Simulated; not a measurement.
**Monolayer T-TaS2: surface electronic structure**

How far below the vacuum do the levels of monolayer T-TaS2 lie, and where along the normal do they sit? The plain 1×1 cell leaves out the charge-density wave that the real sheet forms.

Method: DFT, PBEsol, plane-wave PAW, default files, scalar-relativistic, in the first sound run; inputs show where later runs differ.

Report form: the programs' logs are mostly left out.

### Step 1. The starting structure

The cell holds 3 atoms: 2 S and 1 Ta. Cell: a = 3.360 Å, b = 3.360 Å, c = 18.047 Å, α = 90.0°, β = 90.0°, γ = 120.0°. It derives from TaS2. How the cell was made: sheets cut from a layered crystal; 1 sheet. Regions: L1, 1 atom (1 S); L2, 1 atom (1 Ta); L3, 1 atom (1 S). Vacuum lies along c.

### Step 2. Relaxing the atoms

Levels and vacuum steps follow bond lengths, so the atoms are relaxed first. A dispersion term is on.

Input file input.yaml:

```yaml
crystal:
  lattice:
    - [3.35982454, 0.0, 0.0]
    - [-1.67991227, 2.909693404, 0.0]
    - [0.0, 0.0, 18.0472455731]
  atoms:
    - { symbol: S, position: [0.666666667, 0.333333333, 0.584424118] }
    - { symbol: Ta, position: [0.0, 0.0, 0.499955122], spin: -0.6 }
    - { symbol: S, position: [0.333333333, 0.666666667, 0.415575882] }
magnetization:
  spin_polarized: true
kpoints:
  mp_grid: { grid: [12, 12, 1] }
scf:
  occupations: { method: fermi_dirac, width: 0.05 }
  n_extra_bands: 8
hamiltonian:
  xc: pbesol
  pseudopotentials: { kind: paw }
  dispersion: d3bj
output:
  forces: true
  write_potential: true
  volumetric_format: []
relax:
  f_tol: 0.03
  max_steps: 45
```

Launch:

```
dft run input.yaml --threads 2 --pin off --max-ram 4096MiB --backend cpu --events-out ev --progress --plain --runs-dir out
```

Wall time 7.5 s (2 threads of AMD EPYC 9R45, shared host); peak memory 0.55 GiB; 14 s of CPU time.

The steps of the relaxation:

| step | energy less that of the first step (eV) | largest force component (eV/Å) |
| --- | --- | --- |
| 1 | 0.0000 | 0.1419 |
| 2 | -0.0006 | 0.0978 |
| 3 | -0.0011 | 0.0010 |

Forces are held to the 6 operations that the run works with; a distortion that breaks them can't arise in this run.

Final coordinates:

```cif
data_structure
_symmetry_space_group_name_H-M 'P 1'
_symmetry_Int_Tables_number 1
_cell_length_a 3.3598
_cell_length_b 3.3598
_cell_length_c 18.0472
_cell_angle_alpha 90.000
_cell_angle_beta 90.000
_cell_angle_gamma 120.000
_cell_volume 176.43
loop_
_atom_site_label
_atom_site_type_symbol
_atom_site_fract_x
_atom_site_fract_y
_atom_site_fract_z
_atom_site_occupancy
S1 S 0.66667 0.33333 0.58394 1
Ta2 Ta 0.00000 0.00000 0.49998 1
S3 S 0.33333 0.66667 0.41603 1
```

This step gave:

```
free energy               : -11580.1994 eV
energy at zero smearing   : -11580.1928 eV
smearing term TS          : 0.01317 eV
Fermi energy              : 0.001910 eV
symmetry operations       : 6
work function, upper face : 5.070 eV
work function, lower face : 5.070 eV
```

The relaxation ends 0.4 meV an atom lower, with a largest force component of 1.0e-3 eV/Å. The starting moments have collapsed: the run ends non-magnetic.

### Step 3. Layer-resolved bands, DOS and potential

The main run: bands along the zone's path, the projected DOS and the planar potential.

Input file input.yaml:

```yaml
crystal:
  lattice:
    - [3.3598245401, 0.0, 0.0]
    - [-1.67991227, 2.9096934039, 0.0]
    - [0.0, 0.0, 18.0472455731]
  atoms:
    - { symbol: S, position: [0.6666666667, 0.3333333333, 0.5839388331] }
    - { symbol: Ta, position: [0.0, 0.0, 0.4999839036], spin: -0.6 }
    - { symbol: S, position: [0.3333333333, 0.6666666667, 0.4160323853] }
magnetization:
  spin_polarized: true
kpoints:
  mp_grid: { grid: [12, 12, 1] }
scf:
  occupations: { method: fermi_dirac, width: 0.05 }
  n_extra_bands: 8
hamiltonian:
  xc: pbesol
  pseudopotentials: { kind: paw }
output:
  forces: true
  write_potential: true
  volumetric_format: []
  efg: { contact_densities: true }
  dos:
    projected: true
    de: 0.05
    e_range: [-30, 12]
    method: { smearing: { sigma: 0.15, scheme: gaussian } }
  eigenstates:
    kpoints:
      - [0.33333333, 0.33333333, 0.0]
      - [0.31666667, 0.31666667, 0.0]
      - [0.3, 0.3, 0.0]
      - [0.28333333, 0.28333333, 0.0]
      - [0.26666667, 0.26666667, 0.0]
      - [0.25, 0.25, 0.0]
      # [... 40 more points ...]
      - [0.36666667, 0.26666667, 0.0]
      - [0.35, 0.3, 0.0]
    e_range: [-8.0, 4.0]
    unfold:
      supercell_matrix: [[1, 0, 0], [0, 1, 0], [0, 0, 1]]
      layers:
        axis: 3
        edges: [0.193935, 0.436671, 0.457766, 0.542234, 0.563329, 0.806065]
```

Elapsed: 5.9 s, on 2 threads; peak memory 0.59 GiB; 11 s of CPU time.

Numbers from this step:

* free energy: -11579.5149 eV
* energy at zero smearing: -11579.5083 eV
* Fermi energy: 0.001952 eV
* symmetry operations: 12
* zero of energy: Fermi level
* share of occupied states in no projected shell: 0.0116 of the occupied states in the window
* DOS at the Fermi level: 1.579 states/eV/cell
* work function, upper face: 5.069 eV
* work function, lower face: 5.069 eV

A(k,E), total, spin up over k along the path and E. Zero: Fermi level.

Ten even steps from '0' (0.01 eV⁻¹) to '9' (4.18 eV⁻¹), each cell a mean:
```
003333346430003333200000000100
000231000000000000000133320000
013213300000000000014644446200
330000131000000001564100001574
753100002200000166200000000016
024654333441014620000000000131
000024444579795100000000001300
000000000002522332000000012000
000000000003740002332000220000
000000000035144100002333100000
000000133440003353111122000000
000023214642024634663322300000
002320133102320120013333463200
552004642000000021000000013245
677774113335764336434443345777
003442220142124201334444444310
132003433200000133443334432131
954466552000000013421100001359
133310002331012330022000000231
000000000012331000001310023200
000000000000000000000023310000
000000000000000000000000000000
```
Columns: k along the path (Å⁻¹) from 0 to 2.95; rows upwards: E (eV) from -7.7 to 3.7.

A(k,E), total, spin dn over k along the path and E. Zero: Fermi level.

Values in eV⁻¹, 12 rows by 16 columns, each cell a mean:
```
0.10 0.99 1.18 1.01 1.46 0.88 0.05 0.46 0.97 0.85 0.10 0.27 0.91 0.56 0.29 0.07
0.66 0.90 0.81 0.97 0.29 0.06 0.03 0.04 0.09 0.28 1.52 1.67 1.08 1.43 1.85 0.70
2.27 1.46 0.69 0.32 0.94 0.65 0.10 0.25 1.57 1.74 0.46 0.08 0.05 0.07 0.18 2.08
0.12 0.59 1.34 1.73 1.78 2.30 2.71 2.62 0.90 0.12 0.05 0.04 0.03 0.10 0.89 0.25
0.03 0.04 0.06 0.10 0.13 0.27 1.82 0.84 0.60 0.97 0.89 0.54 0.40 0.89 0.12 0.03
0.03 0.04 0.07 0.46 0.93 1.54 0.51 1.32 1.29 0.77 0.39 0.84 1.05 0.12 0.04 0.03
0.10 0.50 0.98 0.87 1.54 1.36 0.99 1.09 1.44 1.31 1.74 1.53 1.44 1.49 0.44 0.11
2.74 1.80 1.67 1.76 1.14 0.70 0.71 0.65 1.14 1.37 0.93 0.80 0.62 0.94 2.18 2.74
0.45 1.74 1.40 1.11 0.94 1.33 1.36 1.41 1.01 0.92 1.30 1.53 2.02 1.82 1.49 0.49
2.55 1.43 1.88 1.90 1.36 0.18 0.08 0.11 0.66 1.70 1.43 0.93 0.63 0.81 1.02 2.40
0.27 0.64 0.15 0.07 0.25 0.90 0.94 0.94 0.59 0.11 0.47 0.91 0.40 0.71 0.96 0.38
0.03 0.03 0.03 0.02 0.02 0.03 0.04 0.04 0.03 0.02 0.03 0.12 0.63 0.31 0.06 0.03
```
Columns: k along the path (Å⁻¹) from 0 to 2.95; rows upwards: E (eV) from -7.7 to 3.7.

A(k,E), top over k along the path and E. Zero: Fermi level.

Ten even steps from '0' (0.00 eV⁻¹) to '9' (2.32 eV⁻¹), each cell a mean:
```
002222245430003322200000000000
000001000000000000000000000000
000001100000000000001100001000
110000010000000000331000000122
322000001100000044100000000002
012333322231003410000000000010
000012222345453000000000000100
000000000001111121000000011000
000000000003940001221000110000
000000000035154100001222100000
000000244440003453111122000000
000024314752124635774333400000
002420133102320120014444464200
663014642000000021000000024356
777874113223432225333333345887
003432220121012101333344444310
132002422100000123343345443131
953356442000000013311100001349
134310001321002320022000000231
000000000002221000001310023200
000000000000000000000023310000
000000000000000000000000000000
```
Columns: k along the path (Å⁻¹) from 0 to 2.95; rows upwards: E (eV) from -7.7 to 3.7.

A(k,E), middle over k along the path and E. Zero: Fermi level.

Ten even steps from '0' (0.0 eV⁻¹) to '9' (4.2 eV⁻¹), each cell a mean:
```
003332245320002323200000000100
000342000000000000000156641000
025324400000000000015977789400
440000141000000001685200012795
963100002200000167300000000028
135753333331004620000000000131
000024444579795100000000001300
000000000002632332000000012000
000000000001110001331000110000
000000000011011000001233100000
000000011210001121000000000000
000001002211001211221100100000
000100021000110000001111221000
221002321000000010000000001112
444432012335653333222222222344
001222110132123200122233333200
011002323200000132221111111010
422234442000000013310000000124
011100001321002320021000000010
000000000002221000000200011100
000000000000000000000011100000
000000000000000000000000000000
```
Columns: k along the path (Å⁻¹) from 0 to 2.95; rows upwards: E (eV) from -7.7 to 3.7.

Peaks of A(k,E) at the labelled points: for each region the eleven nearest the zero at most, each over 6 % of that point's highest, and the highest may be left out; weight and spread sum the levels within three half widths or 0.3 eV, so near peaks share levels. Peaks of the spectral function, the first 40 of 59 rows:

| point | weight on | E (eV) | A (1/eV) | weight near the peak | rms spread of levels (eV) |
| --- | --- | --- | --- | --- | --- |
| K | total | -5.5 | 11.09 | 6 | 0.08 |
| K | total | -5.36 | 17.25 | 6 | 0.08 |
| K | total | -3.62 | 17.66 | 6 | 0.073 |
| K | total | 1.3 | 8.76 | 2 | 0 |
| K | total | 1.64 | 16.22 | 4 | 0 |
| K | top | -5.5 | 3.303 | 1.673 | 0.082 |
| K | top | -5.36 | 4.59 | 1.673 | 0.082 |
| K | top | -3.62 | 4.969 | 1.855 | 0.077 |
| K | top | -3.48 | 4.057 | 1.855 | 0.077 |
| K | top | 1.3 | 0.593 | 0.117 | 0 |
| K | top | 1.64 | 2.508 | 0.628 | 0 |
| K | middle | -5.34 | 4.392 | 1.348 | 0.069 |
| K | middle | -3.62 | 5.773 | 1.565 | 0.045 |
| K | middle | 1.3 | 6.146 | 1.428 | 0 |
| K | middle | 1.64 | 9.563 | 2.346 | 0 |
| Γ | total | -6.28 | 7.95 | 2 | 0 |
| Γ | total | -3.96 | 15.96 | 4 | 0 |
| Γ | total | -2.62 | 7.951 | 2 | 0 |
| Γ | total | -0.76 | 16.09 | 4 | 0 |
| Γ | total | 0.04 | 16.2 | 4 | 0 |
| Γ | total | 0.42 | 8.751 | 2 | 0 |
| Γ | top | -6.28 | 1.919 | 0.483 | 0 |
| Γ | top | -3.96 | 2.666 | 0.667 | 0 |
| Γ | top | -2.62 | 2.369 | 0.598 | 0 |
| Γ | top | -0.76 | 5.927 | 1.487 | 0 |
| Γ | top | 0.06 | 1.268 | 0.288 | 0 |
| Γ | top | 0.42 | 1.848 | 0.444 | 0 |
| Γ | middle | -6.28 | 3.579 | 0.901 | 0 |
| Γ | middle | -3.96 | 7.58 | 1.903 | 0 |
| Γ | middle | -2.62 | 1.625 | 0.404 | 0 |
| Γ | middle | -0.76 | 1.289 | 0.293 | 0 |
| Γ | middle | 0.04 | 10.78 | 2.715 | 0 |
| Γ | middle | 0.42 | 3.149 | 0.668 | 0 |
| M | total | -6.86 | 7.96 | 2 | 0 |
| M | total | -4.88 | 8.227 | 2 | 0 |
| M | total | -4.36 | 8.47 | 2 | 0 |
| M | total | -3.96 | 8.385 | 2 | 0 |
| M | total | -2.84 | 8.089 | 2 | 0 |
| M | total | -2 | 8.13 | 2 | 0 |
| M | total | -1.12 | 8.06 | 2 | 0 |

The DOS has structure finer than the step of the table below, so its rows give means over 1 eV, whole bins alone (the curve runs from -16.6 to 5.08 eV). Peaks (eV: height): total -13.1: 5.01, -5.1: 4.19, -3.9: 6.01, 5.0: 3.29; S 3p -5.1: 2.97, -3.9: 3.76, -2.7: 2.68, -2.0: 2.24; Ta 5d -3.9: 1.98, 1.7: 1.79, 2.3: 2.33, 2.7: 2.15; S 3s -13.1: 4.03; Ta 6p* 3.8: 0.383, 5.0: 1.34.

* holds the states left over by the projection beside any projected weight of its own. DOS against E, zero at the Fermi level; means over each step; values in states/eV/cell:

| E (eV) | total | S 3p | Ta 5d | S 3s | Ta 6p* | Ta 6s |
| --- | --- | --- | --- | --- | --- | --- |
| -16 | 0 | 0 | 0 | 0 | 0 | 0 |
| -15 | 0.145 | 0.00357 | 1.4e-4 | 0.0841 | 3.5e-4 | 0.0569 |
| -14 | 0.704 | 0.0246 | 0.0240 | 0.470 | 0.00548 | 0.179 |
| -13 | 3.10 | 0.0488 | 0.404 | 2.53 | 0.0274 | 0.0855 |
| -12 | 0.0513 | 8.2e-4 | 0.00184 | 0.0474 | 6.9e-4 | 3.0e-4 |
| -11 | 0 | 0 | 0 | 0 | 0 | 0 |
| -10 | 0 | 0 | 0 | 0 | 0 | 0 |
| -9 | 0 | 0 | 0 | 0 | 0 | 0 |
| -8 | 0 | 0 | 0 | 0 | 0 | 0 |
| -7 | 0.285 | 0.162 | 0.0772 | 0.00522 | 0.00361 | 0.0377 |
| -6 | 1.41 | 0.817 | 0.367 | 0.0800 | 0.0201 | 0.131 |
| -5 | 2.63 | 1.79 | 0.651 | 0.0679 | 0.0601 | 0.0652 |
| -4 | 3.67 | 2.33 | 1.13 | 0.121 | 0.0631 | 0.0288 |
| -3 | 2.19 | 1.75 | 0.310 | 0.0624 | 0.0543 | 0.0182 |
| -2 | 1.67 | 1.42 | 0.191 | 0.0200 | 0.0341 | 0.00398 |
| -1 | 0.617 | 0.250 | 0.332 | 0.0120 | 0.0156 | 0.00643 |
| 0 | 1.31 | 0.358 | 0.892 | 0.0126 | 0.0412 | 0.00811 |
| 1 | 1.45 | 0.486 | 0.908 | 0.00200 | 0.0492 | 0.00928 |
| 2 | 1.85 | 0.348 | 1.41 | 0.00462 | 0.0523 | 0.0354 |
| 3 | 1.46 | 0.252 | 1.03 | 0.0292 | 0.0889 | 0.0614 |
| 4 | 2.20 | 0.761 | 1.05 | 0.0840 | 0.290 | 0.0130 |

This run's widths, added to any smearing of the DOS itself: Gaussian 0.15 eV, Lorentzian 0.2 eV plus 0.05 an eV of depth. Intensity against binding energy, zero at the Fermi level; values in % of the maximum within 13 eV:

| binding energy (eV) | 60 eV | 100 eV | 1486.7 eV | 9251.7 eV |
| --- | --- | --- | --- | --- |
| -1 | 1.57 | 1.45 | 1.60 | 1.09 |
| 0 | 20.4 | 12.3 | 23.6 | 16.9 |
| 1 | 20.9 | 16.2 | 22.3 | 15.2 |
| 2 | 41.3 | 56.1 | 29.4 | 12.8 |
| 3 | 47.5 | 60.2 | 37.4 | 19.5 |
| 4 | 97.0 | 97.1 | 91.2 | 56.5 |
| 5 | 64.6 | 71.0 | 57.8 | 35.9 |
| 6 | 35.2 | 36.7 | 34.5 | 25.7 |
| 7 | 9.40 | 9.68 | 9.40 | 7.27 |
| 8 | 2.75 | 2.90 | 3.06 | 2.46 |
| 9 | 2.01 | 2.13 | 2.60 | 2.30 |
| 10 | 2.27 | 2.41 | 3.37 | 3.20 |
| 11 | 3.91 | 4.17 | 6.37 | 6.31 |
| 12 | 12.9 | 13.8 | 22.1 | 22.1 |
| 13 | 59.4 | 62.3 | 102 | 102 |
| 14 | 22.2 | 24.2 | 39.2 | 42.6 |
| 15 | 6.65 | 7.40 | 11.9 | 13.5 |
| 16 | 2.35 | 2.56 | 4.04 | 4.35 |

Maxima picked by a test of local sharpness, so broad peaks and shoulders can be missing; peaks within 0.45 eV of a curve's cut are left out. Valence peaks, by row:

| photon energy (eV) | binding energy (eV) | height (% of the maximum within 13 eV) | main shell | its share (%) |
| --- | --- | --- | --- | --- |
| 60 | 13.1 | 60.54 | S 3s | 79.77 |
| 60 | 5.1 | 66.77 | S 3p | 55.05 |
| 60 | 3.9 | 100 | Ta 5d | 48.58 |
| 60 | 2.65 | 59.22 | S 3p | 71.09 |
| 60 | 0.5 | 35.36 | Ta 5d | 75.25 |
| 100 | 13.1 | 63.3 | S 3s | 91.31 |
| 100 | 5.1 | 73.29 | S 3p | 82.53 |
| 100 | 3.9 | 100 | S 3p | 78.73 |
| 100 | 2.65 | 77.01 | S 3p | 89.95 |
| 100 | 1.1 | 16.42 | S 3p | 69.17 |
| 100 | 0.5 | 23.41 | S 3p | 56.92 |
| 1487 | 13.1 | 103.6 | S 3s | 84.59 |
| 1487 | 5.15 | 59.97 | Ta 5d | 58.58 |
| 1487 | 3.9 | 94 | Ta 5d | 66.12 |
| 1487 | 2.65 | 45.31 | S 3p | 48.45 |
| 1487 | 0.5 | 39.61 | Ta 5d | 85.92 |
| 9252 | 13.1 | 103.8 | S 3s | 85.73 |
| 9252 | 5.15 | 37.61 | Ta 5d | 69.42 |
| 9252 | 3.9 | 58.06 | Ta 5d | 79.56 |
| 9252 | 2.65 | 22.67 | Ta 5d | 62.95 |
| 9252 | 0.5 | 27.84 | Ta 5d | 90.85 |

From the Fermi level. Table of planar mean, electrostatic potential by z:

| z (Å) | planar mean, electrostatic potential (eV) |
| --- | --- |
| 0.0 | 5.07 |
| 0.5 | 5.07 |
| 1.0 | 5.07 |
| 1.5 | 5.07 |
| 2.0 | 5.07 |
| 2.5 | 5.07 |
| 3.0 | 5.07 |
| 3.5 | 5.07 |
| 4.0 | 5.07 |
| 4.5 | 5.07 |
| 5.0 | 5.05 |
| 5.5 | 4.99 |
| 6.0 | 4.69 |
| 6.5 | 3.21 |
| 7.0 | -3.10 |
| 7.5 | -7.23 |
| 8.0 | -7.48 |
| 8.5 | -10.4 |
| 9.0 | -16.5 |
| 9.5 | -11.1 |
| 10.0 | -7.40 |
| 10.5 | -7.35 |
| 11.0 | -3.81 |
| 11.5 | 2.85 |
| 12.0 | 4.64 |
| 12.5 | 4.98 |
| 13.0 | 5.05 |
| 13.5 | 5.07 |
| 14.0 | 5.07 |
| 14.5 | 5.07 |
| 15.0 | 5.07 |
| 15.5 | 5.07 |
| 16.0 | 5.07 |
| 16.5 | 5.07 |
| 17.0 | 5.07 |
| 17.5 | 5.07 |

The intensity has structure finer than the step of the table below, so its rows give means over 1 eV, whole bins alone (the curve runs from -16.6 to 1.38 eV). Peaks (eV: height): S K-beta -3.9: 100.0; S K-beta, E along x -3.8: 98.6; S K-beta, E along y -3.8: 98.6; S K-beta, E along z -4.1: 106, -2.6: 107; S L2,3 -13.0: 99.5.

Shapes are the site's partial DOS without matrix elements, which overweights lines from ligand s bands. The intensity by emission energy less the core level's binding energy, zero at the Fermi level; means over each step; values in % of the unpolarised maximum:

| emission energy less the core level's binding energy (eV) | S K-beta | S K-beta, E along x | S K-beta, E along y | S K-beta, E along z | S L2,3 | Ta L-beta5 |
| --- | --- | --- | --- | --- | --- | --- |
| -16 | 0.541 | 0.505 | 0.505 | 0.612 | 3.14 | 12.9 |
| -15 | 0.885 | 0.772 | 0.772 | 1.11 | 10.6 | 17.0 |
| -14 | 1.60 | 1.40 | 1.40 | 2.00 | 38.3 | 21.5 |
| -13 | 2.02 | 1.76 | 1.76 | 2.53 | 85.0 | 24.5 |
| -12 | 1.45 | 1.33 | 1.33 | 1.68 | 22.7 | 25.1 |
| -11 | 1.42 | 1.42 | 1.42 | 1.44 | 4.89 | 25.3 |
| -10 | 1.88 | 1.92 | 1.92 | 1.79 | 2.15 | 27.6 |
| -9 | 2.88 | 3.01 | 3.01 | 2.63 | 1.25 | 33.4 |
| -8 | 5.50 | 5.95 | 5.95 | 4.60 | 0.894 | 43.9 |
| -7 | 16.5 | 18.9 | 18.9 | 11.8 | 1.20 | 59.6 |
| -6 | 44.8 | 47.4 | 47.4 | 39.6 | 4.26 | 78.3 |
| -5 | 77.0 | 79.0 | 79.0 | 73.2 | 4.48 | 93.9 |
| -4 | 93.7 | 91.1 | 91.1 | 99.0 | 6.13 | 99.4 |
| -3 | 85.4 | 80.4 | 80.4 | 95.4 | 3.82 | 92.8 |
| -2 | 65.8 | 60.9 | 60.9 | 75.5 | 1.54 | 81.0 |
| -1 | 24.0 | 23.2 | 23.2 | 25.4 | 0.905 | 69.3 |
| 0 | 11.8 | 10.2 | 10.2 | 13.9 | 0.599 | 56.2 |

Window up to 5.1 eV. Shell moments, by row:

| element | shell | occupied states an atom | centre of occupied part (eV) | rms width of occupied part (eV) | centre up to the window's top (eV) | rms width up to the window's top (eV) |
| --- | --- | --- | --- | --- | --- | --- |
| S | 3s | 1.753 | -12.24 | 2.857 | -11.44 | 4.476 |
| S | 3p | 4.368 | -3.846 | 1.692 | -2.481 | 3.135 |
| Ta | 6s | 0.6175 | -9.75 | 4.454 | -5.766 | 7.242 |
| Ta | 6p* | 0.3019 | -4.613 | 3.404 | 2.054 | 4.123 |
| Ta | 5d | 3.852 | -4.628 | 3.478 | -0.5831 | 4.267 |

The broadened DOS, unweighted empty DOS by E, zero at the Fermi level; read off at these points:

E (eV), broadened DOS, unweighted empty DOS (states/eV/cell) and a bar:
```
    -0.93       0.00 
    -0.62       0.00 
    -0.42       0.05 #
    -0.12       0.52 ######
    -0.03       0.82 ##########
     0.07       1.10 ##############
     0.38       1.29 ################
     0.57       1.27 ################
     0.88       1.55 ###################
     1.18       1.59 ###################
     1.38       1.54 ###################
     1.68       1.75 #####################
     1.88       1.68 #####################
     2.17       1.84 ######################
     2.38       2.01 #########################
     2.67       1.83 ######################
     2.98       1.13 ##############
     3.17       1.12 ##############
     3.48       2.08 ##########################
     3.67       2.45 ##############################
     3.77       2.45 ##############################
     3.98       2.23 ###########################
     4.17       1.95 ########################
     4.47       1.58 ###################
```

The spectra weight each projected shell by its atomic cross section (Dirac–Hartree–Slater) and angular factor, for linear light with the analyser at 30° from the polarisation. Broadening, on top of any smearing of the DOS itself: a Gaussian of 0.15 eV and a Lorentzian of 0.2 eV plus 0.05 times the binding energy (full widths), Fermi edge at 300 K. Each atom is damped by exp[−depth/(λ cos θ)], θ = 60° from the normal, λ from the universal curve. The files freeze Ta 4f, so the spectra stop above those lines. Curves are cut 10 eV under the photon energy, above any shell that the free atom's threshold puts out of reach, or at the lower edge of the window: 16.6 eV at 60 eV, 16.6 eV at 100 eV, 16.6 eV at 1486.7 eV and 16.6 eV at 9251.7 eV. A star in tables and legends marks shells that hold the states left over by the projection (1.2 % of the filled ones), a stand-in for orbitals that the files don't project on. Dipole terms alone, which is rough above 3 keV; no background, satellites or final-state effects.

How the area divides among the shells (%):

| shell | 60 eV | 100 eV | 1486.7 eV | 9251.7 eV |
| --- | --- | --- | --- | --- |
| S 3s | 23.2 | 26.2 | 37.7 | 48.8 |
| S 3p | 39.6 | 61.4 | 18.5 | 3.3 |
| Ta 6s | 0.2 | 0.3 | 1.5 | 7.1 |
| Ta 5d | 36.9 | 12.2 | 42.1 | 39.9 |

Cross sections used, in Mb an electron:

| shell | 60 eV | 100 eV | 1486.7 eV | 9251.7 eV |
| --- | --- | --- | --- | --- |
| S 3s | 0.19 | 0.12 | 9.8e-4 | 1.0e-5 |
| S 3p | 0.18 | 0.13 | 2.5e-4 | 5.0e-7 |
| Ta 6s | 0.013 | 0.0085 | 2.3e-4 | 8.5e-6 |
| Ta 5d | 0.43 | 0.059 | 0.0012 | 1.0e-5 |

(Continued in part 2 of 2.)

[Logs are printed without paths, hosts, clocks, repeated set-up lines and the standing remarks that a program may print on its own settings, such as how far it seeks lower states.]

[Hosts, paths, dates, database ids (printed as entryN), source tags and the programs' standing remarks are cut or masked in the printed files.]

[Maps of the electrostatic potential energy from the program leave out the sawtooth potential of an applied field or a dipole correction, so their vacuum need not be flat; work functions include it.]
